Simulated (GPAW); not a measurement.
## PtSe2 (P-3m1): one start, several treatments of the self-energy

How much does the gap of PtSe2 (P-3m1) depend on the approximation to the self-energy?

Main program and level: GPAW 26.7.0; PBE and many-body steps on it, plane waves.

## 1. The structure

It takes space group P-3m1 (No. 164, trigonal). The conventional cell has a = 3.717 Å, b = 3.717 Å, c = 5.820 Å, α = 90.00°, β = 90.00°, γ = 120.00°. Nearest to Pt lie 6 Se at 2.52 Å. Nearest to Se lie 3 Pt at 2.52 Å. Farther neighbours and most contacts between anions are not listed.

As a file:

```xyz
3
Lattice="3.7173 0.0000 0.0000 -1.8587 3.2193 0.0000 0.0000 0.0000 5.8201" Properties=species:S:1:pos:R:3 pbc="T T T"
Pt    0.0000    0.0000    0.0000
Se    1.8587    1.0731    4.5083
Se    0.0000    2.1462    1.3118
```

The cell and positions are those that the Materials Project relaxed with its own functionals (PBE, PBE+U or r2SCAN), kept fixed. Spin-orbit coupling is left out unless a step names it.

## 2. Empty states on the mesh, 6×6×4 mesh, 168 bands

This step: GPAW 26.7.0; DFT, PBE, plane waves, PAW.

The sums over transitions need many empty states on a uniform mesh; this step solves for them.

The input, run.py:

```python
import json
import numpy as np
from gpaw.mpi import world
from gpaw import GPAW

calc = GPAW('gs.gpw').fixed_density(kpts={'size': (6, 6, 4), 'gamma': True},
    parallel={'domain': 1, 'band': 1},
    txt='nscf.txt')
calc.diagonalize_full_hamiltonian(nbands=168)
calc.write('full.gpw', mode='all')
res = {}
kpts = calc.get_ibz_k_points()
res['kpts'] = kpts
res['eigenvalues'] = [calc.get_eigenvalues(kpt=k) for k in range(len(kpts))]
res['n_electrons'] = calc.get_number_of_electrons()

if world.rank == 0:
    with open('result.json', 'w') as f:
        json.dump(res, f, default=lambda x: x.tolist())
```

On the command line:

```sh
$ mpirun -n 4 gpaw python run.py
```

Numbers of over 12 decimals in the logs are rounded to 6 here.

What it wrote:

```text
Diagonalizing LCAO Hamiltonian
Converting LCAO to pw mode
convergence criteria:
- Maximum integral of absolute [eigenst]ate change: 4e-08 eV^2 / valence electron
maximum number of iterations: 100

SCF iterations
|iter     |     time |      energy | eigst |  dens |
|iter:   1|  |             | +0.58 |       |
|iter:   2|  |             | -1.12 |       |
|iter:   3|  |             | -2.38 |       |
[...]
|iter:   8|  |             | -6.54 |       |
|iter:   9|  |             | -7.33 |       |
|iter:  10|  |             | -8.04c|       |
SCF steps: 10
  __  _  _
 | _ |_)|_||  |
 |__||  | ||/\| - 26.7.0

Input parameters:
  mode=PW(ecut=450.000000),
  convergence={'density': 1e-06, 'bands': -3},
  gpts=array([20, 20, 30]),
  kpts=MonkhorstPack(size=(6, 6, 4), gamma=True),
  maxiter=100,
  nbands=21,
  occupations=Occupations(name='fermi-dirac', width=0.001, fixmagmom=False),
  parallel={'domain': 1, 'band': 1},
  xc=XC(name='PBE')
Matrix size: 1526x1526
# Writing to full.gpw (mode='all')
  [... matrices ...]

timing:  # [seconds]
  Total: 16.960  # ━━━━━━━━━━━━━━━━━━━━━━━━━━━━━━━━━━━━━━━━━━━━━━━━━━━━━━━━━━
```

Run time: 21 s. Hardware: 4 MPI ranks of Arm Neoverse V2, shared host; peak memory 1.4 GiB; 82 s of CPU time.

Numbers from this step:

```
gap                                                           : 0.7236 eV
k of the valence top                                          : 0, 0, 0
k of the conduction bottom                                    : 0.3333, 0.3333, 0
least direct gap                                              : 1.184 eV
k points computed                                             : 24
lowest point of the top converged band, above the valence top : 88.4852 eV
```

On this mesh the gap is 0.724 eV.

## 3. G0W0, Godby-Needs plasmon pole

Now the one-shot GW correction: screening in the RPA, then the self-energy of the levels asked for.

This step: G0W0 with a vertex from the rALDA kernel on PBE, plane waves, PAW.

The input, run.py:

```python
import json
import numpy as np
from gpaw.mpi import world
from gpaw.response.g0w0 import G0W0

gw = G0W0('full.gpw',
    filename='gw',
    kpts=[0, 3, 14],
    bands=(12, 16),
    ecut=100,
    nbands=158,
    integrate_gamma='WS',
    ppa=True,
    xc='rALDA',
    fxc_mode=None,
    fxc_modes=['GWP', 'GWS', 'GWG'],
    do_GW_too=True)
gw.calculate()
res = {mode: {k: v for k, v in r.items() if k != 'sigma_eskwn'}
       for mode, r in gw.all_results.items()}

if world.rank == 0:
    with open('result.json', 'w') as f:
        json.dump(res, f, default=lambda x: x.tolist())
```

On the command line:

```sh
$ mpirun -n 4 gpaw python run.py
```

What it wrote:

```text
Using integrator: PointIntegrator
FrequencyGridDescriptor(from 0.000+0.000j to 0.000+27.211j eV, 2 points)
Nonperiodic BCs:  [False False False]
Using integrator: PointIntegrator
FrequencyGridDescriptor(from 0.000+0.000j to 0.000+27.211j eV, 2 points)
Nonperiodic BCs:  [False False False]
  ___  _ _ _
 |   || | | |
 | | || | | |
 |__ ||_____|
 |___|

BZ k-points: Symmetries present (total): 12

  [... matrices ...]
144 k-points: 6 x 6 x 4 Monkhorst-Pack grid + [1/12,1/12,1/8]
24 k-points in the irreducible part of the Brillouin zone
       k-points in crystal coordinates                weights
   0:     0.00000000    0.00000000    0.00000000          1/144
   1:     0.00000000    0.00000000    0.25000000          2/144
   2:     0.00000000    0.00000000    0.50000000          1/144
   3:     0.16666667    0.00000000   -0.25000000          6/144
   4:     0.16666667    0.00000000    0.00000000          6/144
   5:     0.16666667    0.00000000    0.25000000          6/144
   6:     0.16666667    0.00000000    0.50000000          6/144
   7:     0.33333333   -0.16666667    0.00000000          6/144
   8:     0.33333333   -0.16666667    0.25000000         12/144
   9:     0.33333333   -0.16666667    0.50000000          6/144
          ...
  23:     0.50000000    0.50000000    0.50000000          3/144

Distributing spins, k-points and bands (1 x 3 x 4) over 4 processes
Number of blocks: 1

Quasi particle states:
k-points (IBZ indices): [0, 3, 14]
Band range: (12, 16)
  [... matrices ...]
Computational parameters:
Plane wave cut-off: 100 eV
Number of bands: 158
Coulomb cutoff: None
Broadening: 0.1 eV

fxc modes: GW, GWG, GWP, GWS
Kernel: rALDA
Using Godby-Needs plasmon-pole approximation:
  Fitting energy: i*E0, E0 = 1.000 Hartree
Summing all q:

Calculating screened Coulomb potential
No Coulomb truncation
FrequencyGridDescriptor(from 0.000+0.000j to 0.000+27.211j eV, 2 points)
Removing empty qpoint cache files...

Calculating chi0 body with:
    Ground state adapter containing:
    Number of spins: 1
    Number of kpoints: 144
    Number of irreducible kpoints: 24
    Number of completely occupied states: 14
    Number of partially occupied states: 14
    Occupied states memory: 2.5634765625 M / cpu

    Linear response parametrization:
    q_c: [1.3877787807814457e-17, 1.3877787807814457e-17, 0.0]
    Number of frequency points: 2
    Planewave cutoff: 100.0
    Number of bands: 158
    Number of planewaves: 147
    Broadening (eta): 1e-06
    comm.size: 4
    kncomm.size: 4
    blockcomm.size: 1

    Memory estimate of potentially large arrays:
        chi0_wGG: 0.659454 M / cpu
Integrating chi0 body.

Symmetries of q_c:
    Direct symmetries (Uq -> q): 12
    Indirect symmetries (TUq -> q): 0
In total 12 allowed symmetries.

  [... matrices ...]
24 groups of equivalent kpoints. 83.333333% reduction.

Integral kind: response function
Integrating chi0 head and wings.

Symmetries of q_c:
    Direct symmetries (Uq -> q): 12
    Indirect symmetries (TUq -> q): 0
In total 12 allowed symmetries.

  [... matrices ...]
24 groups of equivalent kpoints. 83.333333% reduction.

Integral kind: response function wings
Calculating rALDA kernel at 100.0 eV cutoff
q point 0 complete
q point 1 complete
q point 2 complete
q point 3 complete
q point 4 complete
q point 5 complete
[...]
q point 9 complete
q point 10 complete
q point 11 complete
[... the further q-points ...]

Results:
f:      Occupation numbers
eps:     KS-eigenvalues [eV]
vxc:     KS vxc [eV]
exx:     Exact exchange [eV]
sigma:   Self-energies [eV]
dsigma:  Self-energy derivatives
Z:       Renormalization factors
qp:      QP-energies [eV]

k-point 0 (0): (0.000, 0.000, 0.000)                GWP
band       f     eps     vxc     exx   sigma  dsigma       Z      qp
                                                                  GWP
  12   1.000   5.652 -16.117 -17.651   1.219  -0.291   0.775   5.407
  13   1.000   6.178 -15.665 -16.711   0.762  -0.297   0.771   5.959
  14   0.000   8.427 -20.342 -17.026  -2.606  -0.292   0.774   8.977
  15   0.000   8.427 -20.342 -17.026  -2.606  -0.292   0.774   8.977
                                                                  GWS
  12   1.000   5.652 -16.117 -17.651   1.574  -0.255   0.797   5.683
  13   1.000   6.178 -15.665 -16.711   1.168  -0.258   0.795   6.276
[...]
GWG
[...]
GW
[...]
k-point 1 (3): (0.167, 0.000, -0.250)                GWP
band       f     eps     vxc     exx   sigma  dsigma       Z      qp
                                                                  GWP
[...]
GWS
[...]
GWG
[...]
GW
[...]
k-point 2 (14): (0.333, 0.333, 0.000)                GWP
band       f     eps     vxc     exx   sigma  dsigma       Z      qp
                                                                  GWP
[...]
GWS
[...]
GWG
[...]
GW
[...]
13   1.000   4.774 -21.156 -24.651   3.447  -0.293   0.774   4.736
  14   0.000   6.902 -19.488 -16.338  -2.502  -0.270   0.787   7.412
  15   0.000   6.902 -19.488 -16.338  -2.502  -0.270   0.787   7.412
```

Run time: 12 min. Hardware: 4 MPI ranks; peak memory 3.5 GiB.

Numbers from this step:

```
gap with the vertex in the polarisability    : 1.385 eV
gap with the vertex in the self-energy       : 1.339 eV
gap with the vertex in both                  : 1.327 eV
G0W0 gap on the points computed              : 1.408 eV
least direct G0W0 gap on the computed points : 1.760 eV
Z at the valence top                         : 0.7810
Z at the conduction bottom                   : 0.7871
starting gap on the mesh                     : 0.7236 eV
k of the valence top                         : 0, 0, 0
k of the conduction bottom                   : 0.3333, 0.3333, 0
```

The gap on the mesh goes from 0.72 eV to 1.41 eV, a correction of +0.68 eV.

## 4. G0W0 with rALDA vertex

Edit run.py of step 3 so:

```diff
@@ -9,4 +9,4 @@
     bands=(12, 16),
-    ecut=100,
-    nbands=158,
+    ecut=60,
+    nbands=73,
     integrate_gamma='WS',
@@ -14,5 +14,3 @@
     xc='rALDA',
-    fxc_mode=None,
-    fxc_modes=['GWP', 'GWS', 'GWG'],
-    do_GW_too=True)
+    fxc_mode='GWG')
 gw.calculate()
```

On the command line:

```sh
$ mpirun -n 4 gpaw python run.py
```

What it wrote:

```text
Using integrator: PointIntegrator
FrequencyGridDescriptor(from 0.000+0.000j to 0.000+27.211j eV, 2 points)
Nonperiodic BCs:  [False False False]
Using integrator: PointIntegrator
FrequencyGridDescriptor(from 0.000+0.000j to 0.000+27.211j eV, 2 points)
Nonperiodic BCs:  [False False False]
  ___  _ _ _
 |   || | | |
 | | || | | |
 |__ ||_____|
 |___|

BZ k-points: Symmetries present (total): 12

  [... matrices ...]
144 k-points: 6 x 6 x 4 Monkhorst-Pack grid + [1/12,1/12,1/8]
24 k-points in the irreducible part of the Brillouin zone
       k-points in crystal coordinates                weights
   0:     0.00000000    0.00000000    0.00000000          1/144
   1:     0.00000000    0.00000000    0.25000000          2/144
   2:     0.00000000    0.00000000    0.50000000          1/144
[...]
9:     0.33333333   -0.16666667    0.50000000          6/144
          ...
  23:     0.50000000    0.50000000    0.50000000          3/144

Distributing spins, k-points and bands (1 x 3 x 4) over 4 processes
Number of blocks: 1

Quasi particle states:
k-points (IBZ indices): [0, 3, 14]
Band range: (12, 16)
  [... matrices ...]
Computational parameters:
Plane wave cut-off: 60 eV
Number of bands: 73
Coulomb cutoff: None
Broadening: 0.1 eV

fxc modes: GWG
Kernel: rALDA
Using Godby-Needs plasmon-pole approximation:
  Fitting energy: i*E0, E0 = 1.000 Hartree
Summing all q:

Calculating screened Coulomb potential
No Coulomb truncation
FrequencyGridDescriptor(from 0.000+0.000j to 0.000+27.211j eV, 2 points)
Removing empty qpoint cache files...

Calculating chi0 body with:
    Ground state adapter containing:
    Number of spins: 1
    Number of kpoints: 144
    Number of irreducible kpoints: 24
    Number of completely occupied states: 14
[...]
Number of planewaves: 73
    Broadening (eta): 1e-06
    comm.size: 4
    kncomm.size: 4
    blockcomm.size: 1

    Memory estimate of potentially large arrays:
        chi0_wGG: 0.162628 M / cpu
Integrating chi0 body.

Symmetries of q_c:
    Direct symmetries (Uq -> q): 12
    Indirect symmetries (TUq -> q): 0
In total 12 allowed symmetries.

  [... matrices ...]
24 groups of equivalent kpoints. 83.333333% reduction.

Integral kind: response function
Integrating chi0 head and wings.

Symmetries of q_c:
    Direct symmetries (Uq -> q): 12
    Indirect symmetries (TUq -> q): 0
In total 12 allowed symmetries.

  [... matrices ...]
24 groups of equivalent kpoints. 83.333333% reduction.

Integral kind: response function wings
Calculating rALDA kernel at 60.0 eV cutoff
q point 0 complete
q point 1 complete
q point 2 complete
[...]
q point 10 complete
q point 11 complete
[... the further q-points ...]

Results:
f:      Occupation numbers
eps:     KS-eigenvalues [eV]
vxc:     KS vxc [eV]
exx:     Exact exchange [eV]
sigma:   Self-energies [eV]
dsigma:  Self-energy derivatives
Z:       Renormalization factors
qp:      QP-energies [eV]

k-point 0 (0): (0.000, 0.000, 0.000)                GWG
band       f     eps     vxc     exx   sigma  dsigma       Z      qp
                                                                  GWG
  12   1.000   5.652 -16.117 -17.651   1.787  -0.261   0.793   5.852
  13   1.000   6.178 -15.665 -16.711   1.366  -0.264   0.791   6.432
  14   0.000   8.427 -20.342 -17.026  -2.166  -0.268   0.789   9.335
[...]
k-point 1 (3): (0.167, 0.000, -0.250)                GWG
band       f     eps     vxc     exx   sigma  dsigma       Z      qp
                                                                  GWG
[...]
k-point 2 (14): (0.333, 0.333, 0.000)                GWG
band       f     eps     vxc     exx   sigma  dsigma       Z      qp
                                                                  GWG
[...]
14   0.000   6.902 -19.488 -16.338  -2.160  -0.258   0.795   7.690
  15   0.000   6.902 -19.488 -16.338  -2.160  -0.258   0.795   7.690
```

The job ended after 2.2 min (4 MPI ranks; peak memory 2.1 GiB).

This step gave:

| Quantity | Value |
| --- | --- |
| quasiparticle gap on the points computed | 1.258 eV |
| least direct quasiparticle gap on the computed points | 1.684 eV |
| Z at the valence top | 0.7912 |
| Z at the conduction bottom | 0.7951 |
| starting gap on the mesh | 0.7236 eV |
| k of the valence top | 0, 0, 0 |
| k of the conduction bottom | 0.3333, 0.3333, 0 |

Against G0W0 in GPAW (6×6×4 mesh, 158 bands, screening to 100 eV, Godby-Needs plasmon pole), the gap moves by −0.150 eV.

## 5. Side by side

Times are wall times on 4 MPI ranks of Arm Neoverse V2, shared host, good to a factor of about two.

| run | mesh | bands | screening cutoff (eV) | DFT gap (eV) | gap on the mesh (eV) | direct (eV) | time |
| --- | --- | --- | --- | --- | --- | --- | --- |
| G0W0, Godby-Needs plasmon pole | 6×6×4 | 158 | 100 | 0.724 | 1.408 | 1.760 | 12 min |
| G0W0 with rALDA vertex | 6×6×4 | 73 | 60 | 0.724 | 1.258 | 1.684 | 2.2 min |

## 6. What came out

```json
{"G0W0, Godby-Needs plasmon pole": "1.408 eV", "G0W0 with rALDA vertex": "1.258 eV", "known limits": "not at the basis limit; no spin polarisation; d states lean on the start; no spin-orbit coupling; coarse k mesh"}
```

G0W0 with rALDA vertex: −0.150 eV against G0W0, Godby-Needs plasmon pole, at other bands or cutoff, so not like for like. With the rALDA kernel as a vertex the gap is 1.39 eV (in the polarisability), 1.34 eV (in the self-energy) and 1.33 eV (in both), against 1.41 eV without. Bands and cutoff are finite, so the gap is not at the basis limit. The miss can reach some tenths of an eV and take either sign; the mesh is an error of its own. These stock PAW sets were not made for GW; the filled d or f shell of Se lies in the frozen core, which bears on start and correction. In the G0W0 runs levels were corrected at 3 k points alone, so a gap called «on the mesh» is the least over those, and an edge elsewhere would be missed. The 6×6×4 mesh is coarse for this cell, which bears on the long-range parts of exchange and screening. The runs have no spin polarisation. For a closed low-spin shell that is the natural state; where a d or f shell is open it is a constraint, and the gap is then not the crystal's own. With d states at the gap, one-shot GW leans hard on its start. The many-body steps are scalar-relativistic: spin-orbit coupling is not in them.

[Paths, hosts, dates, memory and timing lines, banners, echoed tables and standing remarks are left out of the program output.]

[Logs are printed without paths, hosts, clocks, repeated set-up lines and the standing remarks that a program may print on its own settings, such as how far it seeks lower states.]

[Runs of the session that timed out or met a known fault of the program may be left out.]

[Hosts, paths, dates, database ids (printed as entryN), source tags and the programs' standing remarks are cut or masked in the printed files.]
